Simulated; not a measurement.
# B_Si in Si3N4 (P6_3/m), charge 0, part 2 of 2

Aim: the structure, spin and electronic states of B_Si in Si3N4 (P6_3/m) with charge 0. The model is a cell of 126 host atoms with 1 Si taken out and 1 B put in.

Plane-wave PAW DFT, PBEsol; relaxation and single points of a defect supercell.

So far: Starting point; Relaxing the atoms, PBEsol.

## Step 3: Single point on the relaxed structure

Level of this step: plane-wave PAW DFT, PBEsol; single point of a neutral defect supercell on the structure relaxed with PBEsol; PAW set soft_1.

The relaxed structure is kept and the sampling changed to a 2×2×2 shifted mesh. This run also reports how far each state near the gap is spread, and the spin density at the nuclei.

The sampling is now a 2×2×2 shifted mesh.

q0_M1.point/input.yaml

```yaml
crystal:
  checkpoint: "../q0_M1.relax.run"
  host: checkpoint
basis:
  ecutwfc: 420
  xc_grid: 2
hamiltonian:
  xc: pbesol
  pseudopotentials: { kind: paw, paw: { folder: soft_1 }, xc_functional: pbe }
kpoints:
  mp_grid: { grid: [2, 2, 2], shift: [0.5, 0.5, 0.5] }
magnetization:
  spin_polarized: true
  initial_magnetization: 1
  spin_locking: { lock_magnetization: hard }
scf:
  occupations: { method: fermi_dirac, width: 0.01 }
  max_iter: 100
output:
  forces: true
  eigenvalues: true
  charged_corrections:
    epsilon: [4.29, 4.29, 4.37]
    static_epsilon: [8.29, 8.29, 8.25]
    defect_position: [0.352834, 0.473222, 0.583333]
  eigenstates: { localisation: true }
  populations: true
  efg: {}
checkpoint:
  read: "../q0_M1.relax.run"
  write: "../q0_M1.point.run"
  compress: false
  write_wavefunctions: false
  write_every: 100000
```

On the command line:

```console
dft run input.yaml --threads 8 --pin off --max-ram 22609MiB --backend cpu --events-out ev --progress --plain --runs-dir out
```

Numbers of over 12 decimals in the logs are rounded to 6 here.

Log:

```text
[...]
crystal.checkpoint: the structure is that of <dir>, a `relax` run, at its step 8: its result, under pbesol at a charge of 0 e; 126 atoms read, 0 with a starting moment; crystal.structure_sha256 for this input is
[...]
Crystal: 126 atoms, lattice volume = 1318.628 Å³
Basis set: ecut = 420 eV, 25805 PW (Γ), exchange–correlation on 180×180×120 points (8 copies of the dense FFT grid, shifted against one another)
Bands: 414, of which v1, the nominal top of the filled ones, is band 288 counted from 1 (287 counted from 0)
Symmetry: 1 space group operations
[...]
k-points: 4 of 8 (time reversal used)
[...]
Starting moments: Σ|m| = 1 μB on 126 of 126 sites; this step starts from the density that it was given
[...]
SCF iter  11: F=-60492.785114 eV  HF=-60492.785114 eV  |F-HF|=2.26e-9  |Δ(HF+E_count)|=   5.20e-9  Δρ=1.57e-7 (↑1.30e-7 ↓1.57e-7)  dr2=1.75e-9  dr2_m=4.43e-11  M=1.000 μB ∫|m|=1.086 μB  ethr=5.46e-12  ⟨swp⟩=3.0  Hψ=6332  notcnv=0
SCF 1 converged in 11 iterations: F = -60492.785114 eV  dr2 = 1.75e-9
[...]
SCF converged after 11 iterations
Stability checked in part: among states of this total moment the steps that led to this state did not find it unstable. No probe was made; neither looks for a lower state of another moment (fixed_total_moment; see scf.lower_state_search)
Magnetization: 1.0000 μB (288.0000 up, 287.0000 down)
Absolute magnetization: 1.0874 μB (∫|ρ↑−ρ↓|, with the PAW one-centre terms)
[...]
Per-site moments (μB) at R_I (Å): [(-5.879364484347524e-5, 0.716045), (-0.000131707, 0.716263), (-5.823194936288374e-5, 0.716771), [... 123 left out ...]
Free energy (F): -60492.785114 eV
[...]
Internal energy: -60492.778001 eV  (E = F + TS)
E sigma→0 (E₀):  -60492.781557 eV
Entropy (-TS):   -0.007114 eV (-0.056 meV/atom)
Fermi energy:    7.996736 (↑ 10.251655, ↓ 7.996412) eV
[...]
--- Forces (eV/Å), atoms counted from 1 ---
  atom   1  Si    -0.00247696    -0.00820159    -0.00195268
  atom   2  Si     0.08961015    -0.07261723    -0.04411368
  [... 41 atoms left out ...]
  atom  44  B      0.16237894    -0.06431324     0.04137650
  [... 2 atoms left out ...]
  atom  47  Si     0.06221852    -0.00800201    -0.00033593
  [... 4 atoms left out ...]
  atom  52  Si     0.01441369     0.23896750    -0.00835265
  [... 3 atoms left out ...]
  atom  56  Si    -0.21993644    -0.10154314    -0.00813381
  [... 5 atoms left out ...]
  atom  62  N      0.05280588    -0.07327684     0.00168087
  [... 4 atoms left out ...]
  atom  67  N     -0.04603614     0.00804456    -0.00717455
  [... 3 atoms left out ...]
  atom  71  N     -0.03800236     0.04370041    -0.00268364
  [... 14 atoms left out ...]
  atom  86  Si     0.06503036    -0.03610164    -0.01800388
  [... 26 atoms left out ...]
  atom 113  N     -0.04095837     0.06171148     0.02303462
  [... 13 atoms left out ...]
  max |Σ_I F_I| component: 1.57e-6 eV/Å
--- PAW observables at the nuclei: V_zz in 10²¹ V/m², potentials from the cell's mean, atoms counted from 1 ---
  [... 2 lines on atoms farther from the defect left out ...]
  atom   2  Si V_zz =    +1.605254   η = 0.8283   by run symmetry: allowed
            electrostatic potential = -1359.643630 V   contact ρ = 12820.784352 e/Å³   contact ρ_s (e/Å³): all electrons -0.041674, valence -0.041089
  [... 82 lines on atoms farther from the defect left out ...]
  atom  44  B  V_zz =    +0.103982   η = 0.9441   by run symmetry: allowed
[...]
atom  47  Si V_zz =    -0.963467   η = 0.6871   by run symmetry: allowed
[...]
atom  52  Si V_zz =    +1.626037   η = 0.3773   by run symmetry: allowed
[...]
atom  56  Si V_zz =    -0.891172   η = 0.0468   by run symmetry: allowed
[...]
atom  62  N  V_zz =    -1.422134   η = 0.5825   by run symmetry: allowed
[...]
atom  67  N  V_zz =    -5.057691   η = 0.1786   by run symmetry: allowed
[...]
atom  71  N  V_zz =    -4.842442   η = 0.4130   by run symmetry: allowed
[...]
atom  86  Si V_zz =    +1.583195   η = 0.7761   by run symmetry: allowed
[...]
atom 113  N  V_zz =    -4.773474   η = 0.4160   by run symmetry: allowed
[...]
--- Band table (eV; the first three rows and the last of 8) ---
[...]
[... further k-points left out ...]
--- Löwdin populations: 126 sites ---
  site symbol       q [e]    m [muB]
     0     Si      2.6460    -0.0005
     1     Si      2.6511    -0.0034
  [... 41 atoms left out ...]
    43      B      2.6931    -0.0108
  [... 2 atoms left out ...]
    46     Si      2.6563    -0.0023
  [... 4 atoms left out ...]
    51     Si      2.6533    -0.0045
  [... 3 atoms left out ...]
    55     Si      2.6539    -0.0048
  [... 5 atoms left out ...]
    61      N      5.6539     0.2631
  [... 4 atoms left out ...]
    66      N      5.7341     0.0233
  [... 3 atoms left out ...]
    70      N      5.7293     0.0508
  [... 14 atoms left out ...]
    85     Si      2.6513    -0.0034
  [... 26 atoms left out ...]
   112      N      5.7269     0.0570
  [... 13 atoms left out ...]
  spilling = 0.013958 (of n_electrons = 575.000000)
```

Elapsed: 5.6 min, on 8 threads of Arm Neoverse V2, shared host; peak memory 16 GiB; 39 min of CPU time.

Reading the cycles: dr2 is the Hartree energy of the density residual (eV), the measure of convergence; HF is the Harris–Foulkes estimate of the energy, which meets the free energy F at convergence.

Under PBEsol at a 2×2×2 shifted mesh the largest force component on this structure is 0.24 eV/Å, so it isn't at rest in these settings.

From eigenstates.tsv, first k-point; energies on the run's zero. The participation number counts the atoms that a state is spread over, of 126; bands count from 0.

```
spin  band  energy (eV)  occupation  participation  largest share on  share
down   282        7.579        1.00           25.7               N66   0.11
down   283        7.656        1.00           60.0               N65   0.03
down   284        7.700        1.00           33.8               N64   0.09
down   285        7.776        1.00           41.8               N66   0.07
down   286        7.890        1.00           28.4               N67   0.11
down   287        7.999        0.43            7.7               N62   0.32
down   288       12.567        0.00           99.5              Si88   0.02
down   289       12.589        0.00          111.5              Si48   0.02
down   290       12.644        0.00          103.7              Si16   0.02
down   291       12.858        0.00           91.2               Si2   0.03
down   292       12.894        0.00           92.9              Si10   0.02
  up   282        7.526        1.00           59.2               N82   0.03
  up   283        7.613        1.00           56.4              N113   0.05
  up   284        7.667        1.00           29.2              N107   0.07
  up   285        7.716        1.00           36.5               N24   0.06
  up   286        7.802        1.00           48.6               N62   0.06
  up   287        7.850        1.00           35.2               N67   0.10
  up   288       12.564        0.00           99.5              Si88   0.02
  up   289       12.586        0.00          111.4              Si48   0.02
  up   290       12.642        0.00          103.8              Si16   0.02
  up   291       12.854        0.00           89.0               Si2   0.03
  up   292       12.891        0.00           91.5              Si10   0.02
```

Valence electrons by atom (Löwdin), nearest atoms first, with the excess over far atoms of the same element, which can also hold differences between inequivalent host sites (the log counts sites from 0):

```
atom  distance from the centre (Å)  electrons  excess
 B44                          0.05      2.693       -
 N62                          1.59      5.654  -0.247
 N71                          1.60      5.729  -0.172
N113                          1.61      5.727  -0.174
 N67                          1.64      5.734  -0.167
 Si2                          2.85      2.651   0.005
Si86                          2.86      2.651   0.006
Si52                          2.93      2.653   0.008
```

The largest moments in the atoms' spheres: N62 0.16, N20 0.05, N104 0.05, N113 0.03, N71 0.03, N67 0.01 μB.

Contact couplings A = (2/3) μ0 ge μB gN μN ρs / (2S h), for each element's most abundant magnetic isotope:

```
atom  isotope  distance from the centre (Å)  contact spin density (e/Å³)  A (MHz)
Si56     29Si                          2.95                      -0.0817     10.8
Si52     29Si                          2.93                      -0.0817     10.8
 B44      11B                          0.05                      -0.0343     -7.3
 N62      14N                          1.59                        0.126      6.1
Si86     29Si                          2.86                      -0.0421      5.5
 Si2     29Si                          2.85                      -0.0417      5.5
Si14     29Si                          4.18                      -0.0278      3.7
Si98     29Si                          4.18                      -0.0269      3.5
Si10     29Si                          4.18                      -0.0251      3.3
Si89     29Si                          2.97                      -0.0243      3.2
```

## Step 4: Summary of results

| Quantity | Value |
| --- | --- |
| charge | 0 |
| total moment | 1.00 μB, locked in the input |
| energy gained in the first finished relaxation of this state as set up | 5.70 eV, from the randomly displaced start |
| largest displacement from the ideal sites | 0.14 Å |
| neighbours of B44 | N 1.59, N 1.61, N 1.61, N 1.63, Si 2.85, Si 2.86 Å |
| move of B44 off its site | 0.05 Å |
| states at the filling edge | filled in part |
| largest moment in an atom's sphere | 0.16 μB on N62 |

In words: At charge 0 the cell relaxes by 5.70 eV from its start (a figure that depends in part on that start) in its first finished relaxation; after the last one (PBEsol) atoms stand up to 0.14 Å from the ideal sites. place-levels (PBEsol) holds charge 0 at 1 μB, and puts (+1/0) at 0.00 eV (with band filling) and (0/−1) at 0.18 eV above the valence top, with a gap of 4.19 eV. The energy fell by 5.701 eV from the randomly displaced start; against the sites as typed, N113 ends farthest off, by 0.14 Å, once the mean shift is taken out. Under PBEsol at a 2×2×2 shifted mesh, some levels at the filling edge are filled in part, under a smearing of 0.01 eV. Keep in mind: the images are only 8.7 Å apart; PBEsol makes the gap too small and tends to spread out bound carriers; force components of up to 0.24 eV/Å remain in a run at the final settings.

[Logs are printed without paths, hosts, clocks, repeated set-up lines and the standing remarks that a program may print on its own settings, such as how far it seeks lower states.]

[Hosts, paths, dates, database ids (printed as entryN), source tags and the programs' standing remarks are cut or masked in the printed files.]

[A defect's name tells the site on which it was built; relaxed atoms can leave that site.]

[For some hosts the program warned that the k-mesh of the response run may be too coarse for force constants and the static dielectric constant; such warnings are not shown here.]
